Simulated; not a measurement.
# CdF2 (model structure): what the settings do to the optical spectrum, part 2 of 3

Aim: to see which settings the spectrum of CdF2 (model structure) depends on, and what each costs. The cell was made here by substitution or stacking, whether or not such a phase is known.

DFT, PBE, plane-wave PAW, default files, scalar-relativistic, independent-particle optical response without local fields.

So far. Step 4 (Functional r2SCAN): The static polarisability goes from 0.620 to 0.534 Å, the least direct gap goes from 3.87 to 4.56 eV, the onset goes from 4.90 to 5.60 eV and the strongest peak goes from 9.50 to 10.4 eV, at 2.1 times the base run's time.

## (5) Scissors of 0.8 eV

The gap is opened by hand; the transitions move up and the static response falls.

This step: DFT, PBE, plane-wave PAW, default files, scalar-relativistic, independent-particle optical response without local fields.

The input, input.yaml:

```yaml
crystal:
  lattice:
    - [3.4314250001, 0.9148337505, 0.0]
    - [0.919586417, 3.4301214125, 0.0]
    - [0.0, 0.0, 28.1284082774]
  atoms:
    - { symbol: Cd, position: [0.172069967, 0.3375915743, 0.3345768229] }
    - { symbol: F, position: [-0.161272087, 0.0042339623, 0.2991978191] }
    - { symbol: F, position: [0.50537604, 0.6709273734, 0.3699397227] }
  periodic: [true, true, false]
kpoints:
  mp_grid: { grid: [9, 9, 1] }
scf:
  occupations: { method: fixed }
hamiltonian:
  xc: pbe
  pseudopotentials: { kind: paw }
output:
  optics:
    e_range: [0, 15]
    de: 0.05
    sigma: 0.1
    scissors: 0.8
    nscf_kmesh: { grid: [16, 16, 1] }
    bands: { spectra_wanted_up_to: 15 }
```

Launch:

```sh
$ dft run input.yaml --threads 4 --pin off --max-ram 8192MiB --backend cpu --events-out ev --progress --plain --runs-dir out
```

Numbers of over 12 decimals in the logs are rounded to 6 here.

The program printed:

```text
[...]
Crystal: 3 atoms, lattice volume = 307.414 Å³
Basis set: ecut = 420 eV, 5945 PW (Γ)
Bands: 21, of which v1, the nominal top of the filled ones, is band 17 counted from 1 (16 counted from 0)
[...]
k-points: 41 of 81 (time reversal used)
[...]
SCF 1 converged in 11 iterations: F = -9871.956471 eV  dr2 = 8.94e-13
[...]
SCF converged after 11 iterations
Free energy (F): -9871.956471 eV
[...]
Fermi energy:    -8.792397 eV
[...]
(head of the table of spectra)
# eps_inf(xx yy zz) = 1.257144 1.257148 1.208581
# eps_inf_bands = all
# eps_inf_summed_bands(xx yy zz) = 1.199811 1.199815 1.152193
# eps_inf_completed(xx yy zz) = 1.257144 1.257148 1.208581
# k_sum = mesh_cells
# eps2_relative_error = 0.0010
# eps_inf_relative_error = 0.0066
# f_sum_n_eff(xx yy zz) = 6.483440 6.483428 6.377300 of n_electrons = 34.000000
# f_sum_n_eff_momentum_only(xx yy zz) = 4.823580 4.823622 4.622364
# n_bands = 47
# n_bands_set_by = photon_energy
# valid_up_to_ev = 19.322617
# evaluated_top_ev = 123.950000
# all_electron_strengths = true
# band_completion = completed
# lanczos_steps = 9
# wanted_up_to_ev = 15.000000
# change_inside_cells = 0.0007 (estimated)
```

The job ended after 1.8 min (4 threads of Intel Xeon Platinum 8259CL at 2.50GHz (Skylake/Cascade Lake), shared host; peak memory 3 GiB; 7 min of CPU time).

This step gave:

| Item | Value |
| --- | --- |
| static polarisability along x | 0.5756 Å |
| onset (0.5 % absorbance, or the direct gap if higher) | 5.681 eV |
| strongest absorbance peak | 10.30 eV |
| peak absorbance | 8.525 % |
| least direct gap on the mesh | 4.670 eV |
| bands summed | 47 |
| spectra valid up to | 19.32 eV |
| program's estimate of the k-sum error in Im epsilon | 0.1 % |
| electrons in the f-sum | 6.483 |

The runs together. The absorbance of the free sheet by photon energy; read off at these points:

```
photon energy (eV)  base run (%)  scissors of 0.8 eV (%)
             3.750        4.8e-4                       0
             4.000        0.0490                       0
             4.250         0.135                       0
             4.500         0.216                  8.5e-5
             4.750         0.294                  0.0383
             5.000          1.51                   0.141
             5.150          2.90                   0.199
             5.250          2.74                   0.236
             5.500          2.46                   0.326
             5.750          2.33                   0.971
             6.000          2.22                    3.26
             6.250          2.12                    2.84
             6.500          2.03                    2.67
             6.750          1.94                    2.54
             7.000          1.86                    2.41
             7.250          2.23                    2.29
             7.500          2.76                    2.19
             7.750          2.68                    2.09
             8.000          2.59                    2.20
             8.250          2.57                    3.08
             8.500          2.78                    2.96
             8.750          3.06                    2.87
             9.000          3.85                    2.77
             9.250          6.00                    3.00
             9.500          7.92                    3.25
             9.750          3.66                    3.93
            10.000          2.46                    6.15
            10.250          2.38                    8.21
            10.300          2.45                    8.52
            10.500          2.22                    4.64
            10.750          2.27                    2.85
            11.000          2.03                    2.43
            11.250          2.45                    2.43
            11.500          3.06                    2.46
            11.750          2.88                    2.19
            12.000          3.96                    2.33
            12.250          5.12                    3.16
            12.500          3.53                    3.19
            12.750          3.08                    4.01
            13.000          4.09                    5.13
            13.050          3.89                    5.44
            13.250          2.84                    3.87
            13.500          3.60                    3.53
            13.700          4.60                    3.78
            13.750          4.58                    4.22
            14.000          3.53                    3.31
            14.250          3.12                    3.30
            14.500          4.17                    4.85
            14.750          5.66                    3.92
            15.000          7.64                    3.18
```

The static polarisability goes from 0.620 to 0.576 Å, the least direct gap goes from 3.87 to 4.67 eV, the onset goes from 4.90 to 5.68 eV and the strongest peak goes from 9.50 to 10.3 eV, at about the same cost.

## (6) One more variant

In this try the input is made faulty on purpose, to show what that does.

The cell differs from the one that the last finished run ended in (a 3.551 → 2.486 Å, b 3.551 → 2.486 Å, c 28.128 → 19.690 Å).

input.yaml: that of step 5 with these lines changed.

```diff
@@ -2,5 +2,5 @@
   lattice:
-    - [3.4314250001, 0.9148337505, 0.0]
-    - [0.919586417, 3.4301214125, 0.0]
-    - [0.0, 0.0, 28.1284082774]
+    - [2.4019975, 0.64038363, 0.0]
+    - [0.64371049, 2.40108499, 0.0]
+    - [0.0, 0.0, 19.68988579]
   atoms:
@@ -14,2 +14,3 @@
   occupations: { method: fixed }
+  max_iter: 80
 hamiltonian:
@@ -22,3 +23,2 @@
     sigma: 0.1
-    scissors: 0.8
     nscf_kmesh: { grid: [16, 16, 1] }
```

The program printed:

```text
Warning: crystal.periodic: the lattice vector that does not repeat stood 0.000° off the slab's normal, 19.690 Å along it as the deck builds it. The run solves the slab on a vector along the normal, 26.586 Å long, with every atom where it was (on the deck's vector they left 18.30 Å outside them, and the widest stretch free of ions among them is 0.70 Å). A fractional position that the run reports is one of the run's ce [...]
crystal.periodic: the lattice vector that does not repeat stood 0.000° off the slab's normal, 19.690 Å along it as the deck builds it. The run solves the slab on a vector along the normal, 26.586 Å long, with every atom where it was (on the deck's vector they left 18.30 Å outside them, and the widest stretch free of ions among them is 0.70 Å). A fractional position that the run reports is one of the run's cell, which [...]
Engine: dft, x86_64-unknown-linux-gnu
Pseudopotentials: kind: paw
Pseudopotential: Cd, paw, valence charge 20, recommended cutoff 420 eV (normal), Cd.paw
Pseudopotential: F, paw, valence charge 7, recommended cutoff 420 eV (normal), F.paw
Functional definition: PBE
  parameter kappa = 0.804
  parameter beta = 0.066725
  exchange = pbe_x(kappa = kappa, mu = beta*pi^2/3)
  correlation = pbe_c(beta = beta)
Crystal: 3 atoms, lattice volume = 142.372 Å³
Basis set: ecut = 420 eV, 2667 PW (Γ)
Bands: 21, of which v1, the nominal top of the filled ones, is band 17 counted from 1 (16 counted from 0)
Symmetry: 1 space group operations
Space group: P1 (ITA 1), of the structure as read, at distance tolerance 5.2e-5 Å
k-points: 41 of 81 (time reversal used)
Non-local potential: Cd, projectors of the file, l = 0: 3, l = 1: 2, l = 2: 2, l = 3: 1
Non-local potential: F, projectors of the file, l = 0: 2, l = 1: 2, l = 2: 1
PAW form: soft (Blöchl's): semilocal exchange-correlation on the pseudo side does not see the compensation charge
PAW one-centre angular grid: Cd, 590 points (default); XC on 64 Gauss nodes
PAW one-centre angular grid: F, 110 points (default); XC on 64 Gauss nodes
Initial density: superposition of atomic densities (neutral atoms: chi_scale 0, normalization atom), corrected by the library's trained network
Initial wavefunctions: pseudopotential atomic-orbital guess
Functional: x = pbe(κ = 0.804, μ = 0.219515), c = pbe(β = 0.066725)
SCF iter   1: F=—  HF=-9837.139688 eV  |F-HF|=—  |Δ(HF+E_count)|=         —  Δρ=2.82e-2  dr2=1.99e0  ethr=1.77e-3  ⟨swp⟩=10.3  Hψ=6974  notcnv=0  defer=83
preconditioner: auto → Resta (q_TF=auto, 2.149 Å⁻¹)  ε∞=1.5  [insulator: Δε(μ)=3.085 eV  Ē_g=22.696 eV  n_scr=18 (ndim 8)  ℏωp=15.9 eV  f_vac=0.820  ε∞_Penn≈1.5  vacuum switching on, ρ_ref=3.7e-2 e/Å³]
SCF iter   2: F=—  HF=-9836.356544 eV  |F-HF|=—  |Δ(HF+E_count)|=   7.83e-1  Δρ=8.53e-3  dr2=1.03e-1  ethr=1.77e-3  ⟨swp⟩=5.3  Hψ=2973  notcnv=0  defer=81
SCF iter   3: F=—  HF=-9836.320795 eV  |F-HF|=—  |Δ(HF+E_count)|=   3.57e-2  Δρ=3.81e-3  dr2=8.38e-3  ethr=3.04e-4  ⟨swp⟩=6.4  Hψ=2379  notcnv=0  defer=81
SCF iter   4: F=—  HF=-9836.322365 eV  |F-HF|=—  |Δ(HF+E_count)|=   1.57e-3  Δρ=1.51e-3  dr2=2.65e-3  ethr=2.46e-5  ⟨swp⟩=5.6  Hψ=2930  notcnv=0  defer=82
SCF iter   5: F=—  HF=-9836.322258 eV  |F-HF|=—  |Δ(HF+E_count)|=   1.08e-4  Δρ=1.10e-3  dr2=4.93e-4  ethr=7.80e-6  ⟨swp⟩=5.5  Hψ=2095  notcnv=0  defer=90
SCF iter   6: F=—  HF=-9836.322361 eV  |F-HF|=—  |Δ(HF+E_count)|=   1.03e-4  Δρ=6.64e-4  dr2=1.69e-4  ethr=1.45e-6  ⟨swp⟩=4.5  Hψ=1863  notcnv=0  defer=82
SCF iter   7: F=—  HF=-9836.322379 eV  |F-HF|=—  |Δ(HF+E_count)|=   1.86e-5  Δρ=4.11e-4  dr2=9.34e-5  ethr=4.96e-7  ⟨swp⟩=4.0  Hψ=1854  notcnv=0  defer=82
SCF iter   8: F=—  HF=-9836.322375 eV  |F-HF|=—  |Δ(HF+E_count)|=   4.06e-6  Δρ=3.43e-4  dr2=3.99e-5  ethr=2.75e-7  ⟨swp⟩=2.0  Hψ=1226  notcnv=0  defer=82
SCF iter   9: F=—  HF=-9836.322361 eV  |F-HF|=—  |Δ(HF+E_count)|=   1.45e-5  Δρ=2.68e-4  dr2=2.14e-5  ethr=1.17e-7  ⟨swp⟩=1.7  Hψ=1076  notcnv=0  defer=82
SCF iter  10: F=—  HF=-9836.322392 eV  |F-HF|=—  |Δ(HF+E_count)|=   3.13e-5  Δρ=1.22e-3  dr2=4.06e-4  ethr=6.29e-8  ⟨swp⟩=3.1  Hψ=2049  notcnv=0  defer=81  recentre
[...]
iteration 51: the SCF's residuals had fallen too slowly under its mixing. It goes on by minimising its free energy, and can end on another state than longer mixing would; under `scf.algorithm: density_mixing` no SCF does so, but by `scf.convergence.dm_fallback`
[...]
SCF iter  71: F=—  HF=-9836.322361 eV  |F-HF|=—  |Δ(HF+E_count)|=   5.83e-6  Δρ=8.84e-5  dr2=2.02e-6  ethr=5.01e-9  ⟨swp⟩=1.7  Hψ=1084  notcnv=0
SCF iter  72: F=—  HF=-9836.322369 eV  |F-HF|=—  |Δ(HF+E_count)|=   7.74e-6  Δρ=1.19e-3  dr2=3.76e-4  ethr=5.01e-9  ⟨swp⟩=1.4  Hψ=956  notcnv=0  recentre
SCF iter  73: F=—  HF=-9836.322365 eV  |F-HF|=—  |Δ(HF+E_count)|=   3.87e-6  Δρ=1.18e-3  dr2=3.71e-4  ethr=5.01e-9  ⟨swp⟩=1.3  Hψ=941  notcnv=0
SCF iter  74: F=—  HF=-9836.322367 eV  |F-HF|=—  |Δ(HF+E_count)|=   1.83e-6  Δρ=1.94e-4  dr2=1.01e-5  ethr=5.01e-9  ⟨swp⟩=2.3  Hψ=1692  notcnv=0
SCF iter  75: F=—  HF=-9836.322362 eV  |F-HF|=—  |Δ(HF+E_count)|=   4.64e-6  Δρ=1.16e-4  dr2=3.53e-6  ethr=5.01e-9  ⟨swp⟩=3.1  Hψ=1891  notcnv=0
SCF iter  76: F=—  HF=-9836.322361 eV  |F-HF|=—  |Δ(HF+E_count)|=   1.10e-6  Δρ=8.95e-5  dr2=2.13e-6  ethr=5.01e-9  ⟨swp⟩=1.7  Hψ=1140  notcnv=0
SCF iter  77: F=—  HF=-9836.322362 eV  |F-HF|=—  |Δ(HF+E_count)|=   5.61e-7  Δρ=1.03e-4  dr2=2.82e-6  ethr=5.01e-9  ⟨swp⟩=1.3  Hψ=932  notcnv=0
SCF iter  78: F=—  HF=-9836.322367 eV  |F-HF|=—  |Δ(HF+E_count)|=   5.15e-6  Δρ=1.18e-3  dr2=3.73e-4  ethr=5.01e-9  ⟨swp⟩=2.5  Hψ=2890  notcnv=0  recentre
SCF iter  79: F=—  HF=-9836.322361 eV  |F-HF|=—  |Δ(HF+E_count)|=   5.88e-6  Δρ=8.26e-5  dr2=1.79e-6  ethr=5.01e-9  ⟨swp⟩=1.6  Hψ=2146  notcnv=0
SCF iter  80: F=—  HF=-9836.322361 eV  |F-HF|=—  |Δ(HF+E_count)|=   4.35e-7  Δρ=9.51e-5  dr2=2.37e-6  ethr=5.01e-9  ⟨swp⟩=1.7  Hψ=2181  notcnv=0
Error: did not converge after 80 iterations: dr2 = 2.37e-6 (threshold 1.00e-11), under the density mixer `msr1`, which `scf.mixing.algorithm: auto` chose by the deck's other keys (type `scf.mixing.algorithm: msr1` to keep it); at k-index 0, counted from 0 in this SCF's own list of k-points, the highest band that the last eigensolve's fill by count filled, -1.449498 eV, and the lowest that it left empty, -1.449125 eV, [...]
```

Elapsed: 25 s, on 4 threads; peak memory 0.77 GiB.

Residual by cycle:

cycle, log10 residual and a bar from the least value:
```
        1        0.3 ##############################
        8       -4.4 #######
       15       -5.5 #
       23       -5.5 #
       30       -5.7 
       37       -5.8 
       44       -3.4 ############
       51       -3.5 ###########
       58       -3.4 ############
       66       -3.4 ############
       73       -3.4 ############
       80       -5.6 #
```

No converged result was reached; the numbers in the log don't describe the system.

After 80 cycles the residual stands at 2.4e-6, against 2.0e-6 at cycle 41 and a least value of 1.7e-6. The cap of 80 cycles in the input ended the loop.

The program's message: “Error: did not converge after 80 iterations: dr2 = 2.37e-6 (threshold 1.00e-11), under the density mixer `msr1`, which `scf.mixing.algorithm: auto` chose by the deck's other keys (type `scf.mixing.alg …”

The fault put into the input: a lattice far too small (crystal.lattice).

The cure is to go back to the base run's input.

## (7) Functional LDA

The cell stays as it is, so only the potential changes with the functional.

This step: DFT, LDA, plane-wave PAW, default files, scalar-relativistic, independent-particle optical response without local fields.

input.yaml, the sections that differ from step 6:

```yaml
crystal:
  lattice:
    - [3.4314250001, 0.9148337505, 0.0]
    - [0.919586417, 3.4301214125, 0.0]
    - [0.0, 0.0, 28.1284082774]
  atoms:
    - { symbol: Cd, position: [0.172069967, 0.3375915743, 0.3345768229] }
    - { symbol: F, position: [-0.161272087, 0.0042339623, 0.2991978191] }
    - { symbol: F, position: [0.50537604, 0.6709273734, 0.3699397227] }
  periodic: [true, true, false]
scf:
  occupations: { method: fixed }
hamiltonian:
  xc: lda
  pseudopotentials: { kind: paw }
# kpoints, output: as in step 6
```

The program printed:

```text
[...]
Crystal: 3 atoms, lattice volume = 307.414 Å³
Basis set: ecut = 420 eV, 5945 PW (Γ)
Bands: 21, of which v1, the nominal top of the filled ones, is band 17 counted from 1 (16 counted from 0)
[...]
k-points: 41 of 81 (time reversal used)
[...]
SCF 1 converged in 11 iterations: F = -9705.749984 eV  dr2 = 4.43e-13
[...]
SCF converged after 11 iterations
Free energy (F): -9705.749984 eV
[...]
Fermi energy:    -9.152209 eV
[...]
(head of the table of spectra)
# eps_inf(xx yy zz) = 1.292508 1.292513 1.230735
# eps_inf_bands = all
# eps_inf_summed_bands(xx yy zz) = 1.237203 1.237207 1.176917
# eps_inf_completed(xx yy zz) = 1.292508 1.292513 1.230735
# k_sum = mesh_cells
# eps2_relative_error = 0.0010
# eps_inf_relative_error = 0.0060
# f_sum_n_eff(xx yy zz) = 7.050275 7.050256 6.996677 of n_electrons = 34.000000
# f_sum_n_eff_momentum_only(xx yy zz) = 5.254859 5.254892 5.122833
# n_bands = 50
# n_bands_set_by = photon_energy
# valid_up_to_ev = 19.704747
# evaluated_top_ev = 123.500000
# all_electron_strengths = true
# band_completion = completed
# lanczos_steps = 9
# wanted_up_to_ev = 15.000000
# change_inside_cells = 0.0008 (estimated)
```

Run time: 2 min. Hardware: 4 threads; peak memory 3 GiB; 7.8 min of CPU time.

This step gave:

```
static polarisability along x                         : 0.6547 Å
onset (0.5 % absorbance, or the direct gap if higher) : 4.752 eV
strongest absorbance peak                             : 14.65 eV
peak absorbance                                       : 8.989 %
least direct gap on the mesh                          : 3.671 eV
bands summed                                          : 50
spectra valid up to                                   : 19.70 eV
electrons in the f-sum                                : 7.050
```

The absorbance of the free sheet has structure finer than the step of the table below, so its rows give means over 0.25 eV, whole bins alone (the curve runs from 0 to 15 eV). Peaks (eV: height): base run 5.150: 2.90, 9.500: 7.92, 12.250: 5.12, 13.000: 4.09, 13.700: 4.60; functional LDA 5.000: 3.02, 9.350: 8.00, 12.200: 6.59, 13.000: 4.40, 13.850: 4.67, 14.650: 8.99.

The runs together. Table of absorbance of the free sheet by photon energy; means over each step:

```
photon energy (eV)  base run (%)  functional LDA (%)
              3.50             0              7.7e-4
              3.75       0.00251              0.0345
              4.00        0.0502               0.118
              4.25         0.135               0.199
              4.50         0.215               0.278
              4.75         0.305               0.747
              5.00          1.57                2.76
              5.25          2.73                2.63
              5.50          2.46                2.46
              5.75          2.33                2.34
              6.00          2.22                2.23
              6.25          2.12                2.13
              6.50          2.03                2.04
              6.75          1.94                1.95
              7.00          1.86                1.87
              7.25          2.27                2.52
              7.50          2.76                2.93
              7.75          2.68                2.83
              8.00          2.58                2.77
              8.25          2.58                2.95
              8.50          2.79                3.19
              8.75          3.08                3.79
              9.00          3.94                5.82
              9.25          5.88                7.53
              9.50          7.24                5.41
              9.75          3.99                2.84
             10.00          2.51                2.07
             10.25          2.34                2.47
             10.50          2.26                2.71
             10.75          2.22                1.83
             11.00          2.02                1.80
             11.25          2.45                2.27
             11.50          3.05                3.02
             11.75          3.04                3.52
             12.00          3.90                4.85
             12.25          4.80                5.46
             12.50          3.71                3.29
             12.75          3.23                3.20
             13.00          3.79                4.16
             13.25          2.91                2.97
             13.50          3.53                3.58
             13.75          4.44                4.35
             14.00          3.55                3.93
             14.25          3.20                3.93
             14.50          4.24                6.39
             14.75          5.61                7.70
```

The static polarisability goes from 0.620 to 0.655 Å, the least direct gap goes from 3.87 to 3.67 eV and the onset goes from 4.90 to 4.75 eV, at about the same cost.

(Part 2 of 3 ends here.)

[Logs are printed without paths, hosts, clocks, repeated set-up lines and the standing remarks that a program may print on its own settings, such as how far it seeks lower states.]

[Hosts, paths, dates, database ids (printed as entryN), source tags and the programs' standing remarks are cut or masked in the printed files.]
